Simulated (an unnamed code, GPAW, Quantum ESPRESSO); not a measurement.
# The (001) face of ZrSnTe (12-atom slab): surface electronic structure, part 3 of 10

How far below the vacuum do the levels of the (001) face of ZrSnTe (12-atom slab) lie, and where along the normal do they sit?

What experiments report for this system:
- Band energy, binding energy of the turning point of the alpha2 band along Gamma-X, below Fermi level: 80 meV (ARPES; flux-grown single crystal cleaved in situ, Zr and Te terminated (001) surface; surface-derived band, mainly from the top unit cell; compare with a slab calculation, not bulk). “Emergence of topological bands on the surface of ZrSnTe crystal”, 2016, arxiv:1601.07294.

unnamed code, Quantum ESPRESSO 7.5 and GPAW 26.7.0; DFT, LDA, plane-wave PAW, default files, scalar-relativistic (the session's first sound run).

So far, work function, upper face (eV): step 3 (relaxation) 4.79.

### Step 4. Bands by layer (continued)

Simulated valence spectra by photon energy, shown to 13 eV, since a deeper line would dwarf them at some energies; the 100 % can be that line's tail at the edge; this run's widths, added to any smearing of the DOS itself: Gaussian 0.45 eV, Lorentzian 0.1 eV. Table of intensity by binding energy, zero at the Fermi level; values in % of the maximum within 13 eV:

| binding energy (eV) | 21.2 eV | 40.8 eV | 1486.7 eV | 2984.3 eV | 8047.8 eV |
| --- | --- | --- | --- | --- | --- |
| -1.0 | 0.715 | 0.806 | 0.742 | 0.571 | 0.314 |
| -0.5 | 1.72 | 2.02 | 1.53 | 1.13 | 0.606 |
| 0.0 | 14.7 | 18.3 | 11.2 | 7.70 | 3.99 |
| 0.5 | 35.4 | 40.6 | 30.5 | 23.0 | 12.6 |
| 1.0 | 72.6 | 79.0 | 61.9 | 46.4 | 24.5 |
| 1.5 | 75.9 | 82.0 | 64.6 | 47.9 | 25.1 |
| 2.0 | 74.9 | 77.4 | 70.9 | 57.4 | 32.0 |
| 2.5 | 98.6 | 97.6 | 99.3 | 84.1 | 47.9 |
| 3.0 | 75.3 | 69.1 | 82.4 | 72.3 | 42.5 |
| 3.5 | 62.2 | 57.8 | 70.9 | 63.5 | 38.6 |
| 4.0 | 43.7 | 41.5 | 53.4 | 48.9 | 30.9 |
| 4.5 | 34.4 | 31.2 | 46.2 | 43.2 | 28.3 |
| 5.0 | 24.5 | 14.1 | 38.6 | 37.4 | 24.5 |
| 5.5 | 15.1 | 8.75 | 27.4 | 27.0 | 19.2 |
| 6.0 | 2.67 | 2.40 | 5.89 | 5.86 | 4.68 |
| 6.5 | 4.67 | 5.36 | 13.8 | 14.3 | 12.6 |
| 7.0 | 3.85 | 4.92 | 13.9 | 14.6 | 13.3 |
| 7.5 | 4.66 | 5.70 | 17.0 | 17.9 | 16.3 |
| 8.0 | 3.43 | 4.15 | 13.1 | 13.8 | 12.5 |
| 8.5 | 3.70 | 4.46 | 14.9 | 15.9 | 14.4 |
| 9.0 | 3.00 | 3.84 | 13.6 | 14.6 | 13.4 |
| 9.5 | 3.02 | 4.26 | 16.1 | 17.4 | 16.3 |
| 10.0 | 2.62 | 4.59 | 19.5 | 21.4 | 20.6 |
| 10.5 | 2.14 | 6.46 | 20.8 | 22.5 | 21.9 |
| 11.0 | 5.43 | 24.4 | 77.9 | 84.7 | 83.3 |
| 11.5 | - | 12.7 | 75.4 | 85.9 | 87.0 |
| 12.0 | - | 2.69 | 25.6 | 29.8 | 30.4 |
| 12.5 | - | 0.876 | 12.8 | 15.1 | 15.4 |

Maxima picked by a test of local sharpness, so broad peaks and shoulders can be missing; peaks within 0.45 eV of a curve's cut are left out. Valence peaks, by row:

| photon energy (eV) | binding energy (eV) | height (% of the maximum within 13 eV) | main shell | its share (%) |
| --- | --- | --- | --- | --- |
| 21.2 | 7.5 | 4.68 | Zr 4d | 62.88 |
| 21.2 | 6.55 | 4.821 | Zr 4d | 63.1 |
| 21.2 | 2.45 | 100 | Zr 4d | 46.67 |
| 21.2 | 1.25 | 83.6 | Zr 4d | 68.45 |
| 40.8 | 27.7 | 1100 | Zr 4p | 99.85 |
| 40.8 | 21.2 | 452.6 | Sn 4d | 99.7 |
| 40.8 | 11.05 | 24.86 | Te 5s | 62.09 |
| 40.8 | 8.55 | 4.505 | Zr 4d | 59.02 |
| 40.8 | 7.45 | 5.748 | Zr 4d | 65.81 |
| 40.8 | 6.6 | 5.556 | Zr 4d | 69.11 |
| 40.8 | 2.4 | 100 | Zr 4d | 60.9 |
| 40.8 | 1.25 | 90.6 | Zr 4d | 79.1 |
| 1487 | 27.7 | 1312 | Zr 4p | 99.57 |
| 1487 | 21.2 | 2494 | Sn 4d | 99.94 |
| 1487 | 11.25 | 89.61 | Te 5s | 90.73 |
| 1487 | 10.05 | 19.57 | Sn 5s | 54.53 |
| 1487 | 8.55 | 15.13 | Sn 5s | 63.12 |
| 1487 | 7.45 | 17.11 | Sn 5s | 67.28 |
| 1487 | 6.6 | 14.44 | Sn 5s | 62.17 |
| 1487 | 2.45 | 100 | Te 5p | 58.47 |
| 1487 | 1.25 | 70.23 | Zr 4d | 41.62 |
| 2984 | 27.7 | 1087 | Zr 4p | 99.55 |
| 2984 | 21.2 | 1317 | Sn 4d | 99.91 |
| 2984 | 11.25 | 100 | Te 5s | 93.04 |
| 2984 | 10.05 | 21.55 | Sn 5s | 58.42 |
| 2984 | 8.55 | 16.13 | Sn 5s | 69.81 |
| 2984 | 7.45 | 18.03 | Sn 5s | 75.27 |
| 2984 | 6.6 | 14.93 | Sn 5s | 70.91 |
| 2984 | 2.5 | 84.43 | Te 5p | 68.21 |
| 2984 | 1.25 | 51.74 | Te 5p | 45.13 |
| 8048 | 27.7 | 485.7 | Zr 4p | 99.4 |
| 8048 | 21.2 | 278.5 | Sn 4d | 99.73 |
| 8048 | 11.25 | 100 | Te 5s | 94.98 |
| 8048 | 10.05 | 20.82 | Sn 5s | 62.14 |
| 8048 | 8.55 | 14.65 | Sn 5s | 78.99 |
| 8048 | 7.45 | 16.41 | Sn 5s | 84.99 |
| 8048 | 6.6 | 13.22 | Sn 5s | 82.29 |
| 8048 | 2.5 | 48.13 | Te 5p | 72.54 |
| 8048 | 1.25 | 26.9 | Te 5p | 52.35 |

The planar mean, electrostatic potential oscillates, so the rows of the table below give means over windows of 1 Å about each position, cut where the curve ends. Its maxima inside the range that stand out by 2 % of the span (Å: eV): 8.0: -0.678, 10.2: -0.753, 11.4: -3.09, 12.7: -0.780, 14.9: -0.943, 15.7: -0.306, 16.6: -0.943, 18.8: -0.780, 20.1: -3.09, 21.3: -0.753, 23.5: -0.678. Its minima: 7.6: -1.44, 8.9: -11.1, 10.9: -5.68, 11.9: -5.85, 13.8: -11.6, 15.3: -1.95, 16.2: -1.95, 17.6: -11.6, 19.5: -5.85, 20.5: -5.68, 22.6: -11.1, 23.9: -1.44.

From the Fermi level. Table of planar mean, electrostatic potential by z; means over each step:

| z (Å) | planar mean, electrostatic potential (eV) |
| --- | --- |
| 0 | 4.80 |
| 1 | 4.80 |
| 2 | 4.80 |
| 3 | 4.80 |
| 4 | 4.80 |
| 5 | 4.79 |
| 6 | 4.60 |
| 7 | 2.00 |
| 8 | -1.98 |
| 9 | -9.50 |
| 10 | -2.74 |
| 11 | -4.37 |
| 12 | -4.15 |
| 13 | -3.96 |
| 14 | -9.17 |
| 15 | -1.65 |
| 16 | -1.22 |
| 17 | -4.83 |
| 18 | -8.43 |
| 19 | -2.55 |
| 20 | -4.33 |
| 21 | -3.03 |
| 22 | -7.04 |
| 23 | -5.93 |
| 24 | -0.217 |
| 25 | 4.07 |
| 26 | 4.76 |
| 27 | 4.80 |
| 28 | 4.80 |
| 29 | 4.80 |
| 30 | 4.80 |
| 31 | 4.80 |

Shapes are the site's partial DOS without matrix elements, which overweights lines from ligand s bands. Intensity, Zr L-beta2 against emission energy less the core level's binding energy, zero at the Fermi level; read off at these points:

emission energy less the core level's binding energy (eV), intensity, Zr L-beta2 (% of the unpolarised maximum) and a bar:
```
    -29.0        0.2 
    -28.0        0.3 
    -27.0        0.3 
    -26.0        0.3 
    -25.0        0.3 
    -24.0        0.4 
    -23.0        0.5 
    -22.0        0.7 
    -21.0        1.0 
    -20.0        0.7 
    -19.0        0.7 
    -18.0        0.7 
    -17.0        0.8 
    -16.0        1.0 
    -15.0        1.3 
    -14.0        1.8 
    -13.0        2.9 #
    -12.0        6.2 ##
    -11.0        8.9 ###
    -10.0        7.5 ##
     -9.0        8.0 ##
     -8.0        9.8 ###
     -7.0       12.6 ####
     -6.0       18.0 #####
     -5.0       31.7 #########
     -4.0       50.5 ###############
     -3.0       79.4 ########################
     -2.0       98.4 ##############################
     -1.6       99.9 ##############################
     -1.0       88.7 ###########################
      0.0       43.6 #############
      1.0       17.1 #####
```

Window up to 2.5 eV. Shell moments, by row:

| element | shell | occupied states an atom | centre of occupied part (eV) | rms width of occupied part (eV) | centre up to the window's top (eV) | rms width up to the window's top (eV) |
| --- | --- | --- | --- | --- | --- | --- |
| Te | 5s | 1.78 | -10.94 | 2.107 | -10.05 | 3.809 |
| Te | 5p | 4.352 | -3.293 | 2.434 | -2.662 | 2.808 |
| Zr | 5s | 0.5334 | -7.097 | 4.088 | -4.395 | 5.289 |
| Zr | 4p | 5.916 | -27.68 | 0.113 | -27.68 | 0.113 |
| Zr | 5p* | 0.1963 | -4.037 | 3.87 | -0.6733 | 3.711 |
| Zr | 4d | 3.173 | -2.89 | 2.658 | -0.2849 | 2.732 |
| Sn | 5s | 1.369 | -7.5 | 2.958 | -5.812 | 4.457 |
| Sn | 5p | 2.692 | -4.043 | 4.046 | -3.035 | 4.272 |
| Sn | 4d | 9.986 | -21.21 | 0.7902 | -21.19 | 0.9913 |

Table of broadened DOS, unweighted empty DOS by E, zero at the Fermi level; read off at these points:

| E (eV) | broadened DOS, unweighted empty DOS (states/eV/cell) |
| --- | --- |
| -0.93 | 3.2e-5 |
| -0.82 | 2.4e-4 |
| -0.62 | 0.00723 |
| -0.53 | 0.0293 |
| -0.42 | 0.0978 |
| -0.23 | 0.623 |
| -0.12 | 1.21 |
| -0.03 | 2.03 |
| 0.17 | 3.92 |
| 0.28 | 4.79 |
| 0.38 | 5.59 |
| 0.57 | 7.08 |
| 0.68 | 7.81 |
| 0.78 | 8.51 |
| 0.97 | 9.92 |
| 1.07 | 10.7 |
| 1.18 | 11.7 |
| 1.38 | 14.1 |
| 1.48 | 15.5 |
| 1.57 | 16.8 |
| 1.77 | 17.9 |
| 1.88 | 17.2 |

Recipe: projected DOS times atomic cross section and asymmetry factor (linear light, 0° from the polarisation), occupied states only, Fermi edge at 77 K, a Lorentzian width of 0.1 eV growing by 0 eV per eV of binding energy, and a resolution of 0.45 eV. Each atom is damped by exp[−depth/(λ cos θ)], θ = 60° from the normal, λ from the universal curve. Curves are cut 10 eV under the photon energy, above any shell that the free atom's threshold puts out of reach, or at the lower edge of the window: 11.2 eV at 21.2 eV, 29.8 eV at 40.8 eV, 29.8 eV at 1486.7 eV, 29.8 eV at 2984.3 eV and 29.8 eV at 8047.8 eV. A star in tables and legends marks shells that hold the states left over by the projection (0.4 % of the filled ones), a stand-in for orbitals that the files don't project on. Matrix elements of the solid and inelastic losses aren't modelled, nor non-dipole terms, which matter above 3 keV.

How the area divides among the shells (%):

| shell | 21.2 eV | 40.8 eV | 1486.7 eV | 2984.3 eV | 8047.8 eV |
| --- | --- | --- | --- | --- | --- |
| Te 5s | 0.1 | 1.1 | 3.3 | 5.6 | 14.3 |
| Te 5p | 38.7 | 6.5 | 5.4 | 8.0 | 12.1 |
| Zr 4p | 0.0 | 50.5 | 26.2 | 32.5 | 36.0 |
| Zr 4d | 52.1 | 16.0 | 2.8 | 1.6 | 0.6 |
| Sn 5s | 0.0 | 0.3 | 1.7 | 3.1 | 7.8 |
| Sn 5p | 8.9 | 0.9 | 1.9 | 2.8 | 4.1 |
| Sn 4d | 0.0 | 24.5 | 58.5 | 46.1 | 24.1 |

Regions along c: top from 21.2 to 27.4 Å, middle from 13.6 to 17.9 Å.

States with weight above 0.08 nearest the zero at M of the zone, within the window kept, -7.9 to 2.8 eV (levels that the program groups as degenerate share a row):

| E (eV) | weight, total | weight, top | weight, middle |
| --- | --- | --- | --- |
| -1.97 | 2.00 | 0.33 | 0.18 |
| -1.94 | 2.00 | 0.84 | 0.05 |
| -1.88 | 2.00 | 0.30 | 0.30 |
| 1.17 | 2.00 | 0.68 | 0.23 |
| 1.74 | 2.00 | 0.08 | 1.07 |
| 1.77 | 2.00 | 0.00 | 1.18 |
| 1.82 | 2.00 | 0.98 | 0.00 |
| 1.95 | 2.00 | 0.88 | 0.12 |
| 2.21 | 2.00 | 0.23 | 0.95 |
| 2.70 | 2.00 | 0.40 | 0.52 |

States with weight above 0.08 nearest the zero at Γ of the zone, within the window kept, -7.9 to 2.8 eV (levels that the program groups as degenerate share a row):

| E (eV) | weight, total | weight, top | weight, middle |
| --- | --- | --- | --- |
| -1.06 | 2.00 | 0.00 | 1.77 |
| -0.76 | 1.00 | 0.13 | 0.42 |
| 0.34 | 1.00 | 0.01 | 0.52 |
| 0.40 | 1.00 | 0.18 | 0.28 |
| 0.61 | 1.00 | 0.17 | 0.26 |
| 0.65 | 1.00 | 0.00 | 0.63 |
| 0.72 | 1.00 | 0.00 | 0.62 |
| 0.79 | 1.00 | 0.49 | 0.00 |
| 0.79 | 1.00 | 0.49 | 0.00 |
| 1.00 | 2.00 | 0.38 | 0.51 |

States with weight above 0.08 nearest the zero at X of the zone, within the window kept, -7.9 to 2.8 eV (levels that the program groups as degenerate share a row):

| E (eV) | weight, total | weight, top | weight, middle |
| --- | --- | --- | --- |
| -1.26 | 2.00 | 0.20 | 0.59 |
| -0.63 | 2.00 | 0.67 | 0.12 |
| -0.52 | 2.00 | 0.27 | 0.33 |
| -0.37 | 2.00 | 0.75 | 0.02 |
| -0.36 | 2.00 | 0.30 | 0.29 |
| 0.73 | 2.00 | 0.04 | 0.95 |
| 1.57 | 2.00 | 0.83 | 0.18 |
| 1.79 | 2.00 | 0.10 | 1.12 |
| 1.83 | 2.00 | 0.22 | 0.70 |
| 1.92 | 2.00 | 0.39 | 0.57 |

The largest force component on a free atom is 0.017 eV/Å, so the atoms are at rest for these settings too. At the Fermi level the DOS is 3.68 states/eV a cell, and on the broadened curves Zr 4d holds 64 % of the total there.

### Step 5. With spin–orbit coupling

This step: DFT, LDA, plane-wave PAW, default files, with spin-orbit coupling (unnamed code).

Spin–orbit coupling splits and shifts levels of heavy atoms, so the bands are solved again with spinors.

Input file input.yaml:

```yaml
crystal:
  lattice:
    - [4.09707926, 0.0, 0.0]
    - [0.0, 4.09707926, 0.0]
    - [0.0, 0.0, 31.47337887]
  atoms:
    - { symbol: Te, position: [1.0, 0.5, 0.742364237] }
    - { symbol: Zr, position: [0.5, 1.0, 0.7087126672] }
    - { symbol: Sn, position: [0.5, 0.5, 0.637697396] }
    - { symbol: Sn, position: [1.0, 1.0, 0.637697396] }
    - { symbol: Zr, position: [1.0, 0.5, 0.566001049] }
    - { symbol: Te, position: [0.5, 1.0, 0.53333443] }
    - { symbol: Te, position: [1.0, 0.5, 0.46666557] }
    - { symbol: Zr, position: [0.5, 1.0, 0.433998951] }
    - { symbol: Sn, position: [0.5, 0.5, 0.362302604] }
    - { symbol: Sn, position: [1.0, 1.0, 0.362302604] }
    - { symbol: Zr, position: [1.0, 0.5, 0.2912873328] }
    - { symbol: Te, position: [0.5, 1.0, 0.257635763] }
kpoints:
  mp_grid: { grid: [10, 10, 1] }
  band_path:
    path: [[0.5, 0.5, 0.0], [0.0, 0.0, 0.0], [0.5, 0.0, 0.0], [0.5, 0.5, 0.0]]
    npoints: 20
scf:
  occupations: { method: fermi_dirac, width: 0.05 }
  n_extra_bands: 34
hamiltonian:
  xc: lda
  pseudopotentials: { kind: paw_fr }
output:
  forces: true
  write_potential: true
  volumetric_format: []
  fatbands: true
magnetization:
  noncollinear: true
  spin_orbit: true
```

Launch:

```console
> dft run input.yaml --threads 4 --pin off --max-ram 14336MiB --backend cpu --events-out ev --progress --plain --runs-dir out
```

Numbers of over 12 decimals in the logs are rounded to 6 here.

The log of the run:

```text
[...]
non-collinear run that drives no moment, with spin-orbit: no starting moment large enough to seed its density (crystal.atoms[].spin), no starting occupations that ask for one, no magnetisation constraint and no magnetic field, so the semilocal B_xc is pinned to zero
Crystal: 12 atoms, lattice volume = 528.314 Å³
Basis set: ecut = 420 eV, 10321 PW (Γ)
Bands: 202, of which v1, the nominal top of the filled ones, is band 168 counted from 1 (167 counted from 0)
Symmetry: 16 space group operations + 16 with time reversal
[...]
k-points: 21 of 100
Projection manifold: j_resolved (fully-relativistic pseudo-atomic orbitals)
[...]
SCF iter   1: F=—  HF=-67167.925307 eV  |F-HF|=—  |Δ(HF+E_count)|=         —  Δρ=1.91e-2  dr2=5.93e0  dr2_m=0.00e0 (ungated)  ethr=3.10e-3  |M|=0.00e0 ∫|m|=0.00e0 μB  |m|>n=0.0e0 m-floor=0.0e0 τ_xc=0.0e0  β_m=1.00  ⟨swp⟩=8.2  Hψ=11767  notcnv=0  defer=24
[...]
spin=Noncollinear: LDOS preconditioning applied to the charge; magnetization (m_x, m_y, m_z) channels mix plain (no charge-response kernel on spin).
SCF iter   2: F=—  HF=-67167.186060 eV  |F-HF|=—  |Δ(HF+E_count)|=   7.39e-1  Δρ=1.16e-2  dr2=2.49e0  dr2_m=0.00e0 (ungated)  ethr=3.10e-3  |M|=0.00e0 ∫|m|=0.00e0 μB  |m|>n=0.0e0 m-floor=0.0e0 τ_xc=0.0e0  β_m=0.84  ⟨swp⟩=3.2  Hψ=4131  notcnv=0  defer=380
[...]
SCF iter   9: F=-67166.633196 eV  HF=-67166.633196 eV  |F-HF|=9.97e-9  |Δ(HF+E_count)|=   2.43e-7  Δρ=1.42e-6  dr2=1.16e-8  dr2_m=0.00e0 (ungated)  ethr=5.95e-11  |M|=0.00e0 ∫|m|=0.00e0 μB  |m|>n=0.0e0 m-floor=0.0e0 τ_xc=0.0e0  ⟨swp⟩=20.3  Hψ=18489  notcnv=0
SCF 1 converged in 9 iterations: F = -67166.633196 eV  dr2 = 1.16e-8
[...]
SCF converged after 9 iterations
Magnetization: |M| = 0.0000 μB,  M = (+0.0000, +0.0000, +0.0000) μB
Absolute magnetization: 0.0000 μB (∫|m|)
  site 0: m = (+0.0000, +0.0000, +0.0000) μB, |m| = 0.0000 μB  (R = 1.27 Å)
  site 1: m = (+0.0000, +0.0000, +0.0000) μB, |m| = 0.0000 μB  (R = 1.25 Å)
  site 2: m = (+0.0000, +0.0000, +0.0000) μB, |m| = 0.0000 μB  (R = 1.20 Å)
  site 3: m = (+0.0000, +0.0000, +0.0000) μB, |m| = 0.0000 μB  (R = 1.20 Å)
  site 4: m = (+0.0000, +0.0000, +0.0000) μB, |m| = 0.0000 μB  (R = 1.26 Å)
  site 5: m = (+0.0000, +0.0000, +0.0000) μB, |m| = 0.0000 μB  (R = 1.27 Å)
  site 6: m = (+0.0000, +0.0000, +0.0000) μB, |m| = 0.0000 μB  (R = 1.27 Å)
  site 7: m = (+0.0000, +0.0000, +0.0000) μB, |m| = 0.0000 μB  (R = 1.26 Å)
  site 8: m = (+0.0000, +0.0000, +0.0000) μB, |m| = 0.0000 μB  (R = 1.20 Å)
  site 9: m = (+0.0000, +0.0000, +0.0000) μB, |m| = 0.0000 μB  (R = 1.20 Å)
  site 10: m = (+0.0000, +0.0000, +0.0000) μB, |m| = 0.0000 μB  (R = 1.25 Å)
  site 11: m = (+0.0000, +0.0000, +0.0000) μB, |m| = 0.0000 μB  (R = 1.27 Å)
Free energy (F): -67166.633196 eV
[...]
Internal energy: -67166.602942 eV  (E = F + TS)
E sigma→0 (E₀):  -67166.618069 eV
Entropy (-TS):   -0.030254 eV (-2.521 meV/atom)
Fermi energy:    5.104927 eV
[...]
--- Forces (eV/Å), atoms counted from 1 ---
  atom   1  Te     0.00000000     0.00000000     0.01638420
  atom   2  Zr     0.00000000     0.00000000    -0.03630195
  atom   3  Sn     0.00000000     0.00000000    -0.01333179
  atom   4  Sn     0.00000000     0.00000000    -0.01333179
  atom   5  Zr     0.00000000     0.00000000    -0.40350005
  atom   6  Te     0.00000000     0.00000000    -0.09771066
  atom   7  Te     0.00000000     0.00000000     0.09771066
  atom   8  Zr     0.00000000     0.00000000     0.40350005
  atom   9  Sn     0.00000000     0.00000000     0.01333179
  atom  10  Sn     0.00000000     0.00000000     0.01333179
  atom  11  Zr     0.00000000     0.00000000     0.03630195
  atom  12  Te     0.00000000     0.00000000    -0.01638420
  max |Σ_I F_I| component: 1.46e-16 eV/Å
--- Band table (eV; the first three rows and the last of 21) ---
  k-point 0: bands = [... 164 lower, 4.3161, 4.3161, 4.4269, 4.4269, 5.4422, 5.4422, 5.5073, 5.5073, ... 30 higher]
  k-point 1: bands = [... 164 lower, 4.1697, 4.1697, 4.4854, 4.4854, 5.4821, 5.4821, 5.6558, 5.6558, ... 30 higher]
  k-point 2: bands = [... 164 lower, 4.3849, 4.3849, 4.5252, 4.5252, 5.4944, 5.4944, 5.5175, 5.5175, ... 30 higher]
  k-point 20: bands = [... 164 lower, 3.2357, 3.2357, 3.2357, 3.2357, 6.2728, 6.2728, 6.2728, 6.2728, ... 30 higher]
```

Run time: 14 min. Hardware: 4 threads of Intel Xeon Platinum 8375C at 2.90GHz (Ice Lake), shared host; peak memory 8.9 GiB; 57 min of CPU time.

Numbers from this step:

| Quantity | Value |
| --- | --- |
| free energy | -67166.6332 eV |
| energy at zero smearing | -67166.6181 eV |
| smearing term TS | 0.03025 eV |
| Fermi energy | 5.105 eV |
| work function, upper face | 4.782 eV |
| work function, lower face | 4.782 eV |

Electronic bands along the path, in eV, zero at the Fermi level; # counts the bands kept:

| point | #37 | #38 | #39 | #40 | #41 | #42 | #43 | #44 |
| --- | --- | --- | --- | --- | --- | --- | --- | --- |
| M | -1.87 | -1.87 | -1.87 | -1.87 | 1.17 | 1.17 | 1.17 | 1.17 |
| halfway | -0.78 | -0.78 | -0.56 | -0.56 | 0.63 | 0.63 | 0.80 | 0.80 |
| Γ | -0.79 | -0.79 | -0.68 | -0.68 | 0.34 | 0.34 | 0.40 | 0.40 |
| halfway | -0.66 | -0.66 | -0.45 | -0.45 | 0.35 | 0.35 | 0.38 | 0.38 |
| X | -0.38 | -0.38 | -0.38 | -0.38 | -0.33 | -0.33 | -0.33 | -0.33 |
| halfway | -1.19 | -1.19 | -1.12 | -1.12 | 0.79 | 0.79 | 0.83 | 0.83 |
| M | -1.87 | -1.87 | -1.87 | -1.87 | 1.17 | 1.17 | 1.17 | 1.17 |

The two runs compared:

| quantity | this run | base run | difference |
| --- | --- | --- | --- |
| work function, upper face (eV) | 4.7815 | 4.8029 | -0.0214 |
| work function, lower face (eV) | 4.7815 | 4.8029 | -0.0214 |

Of the bands kept, 6 cross the Fermi level on this path (spinor bands, one electron each).

(Continued in part 4 of 10.)

[Logs are printed without paths, hosts, clocks, repeated set-up lines and the standing remarks that a program may print on its own settings, such as how far it seeks lower states.]

[Hosts, paths, dates, database ids (printed as entryN), source tags and the programs' standing remarks are cut or masked in the printed files.]

[Maps of the electrostatic potential energy from the unnamed code leave out the sawtooth potential of an applied field or a dipole correction, so their vacuum need not be flat; work functions include it.]
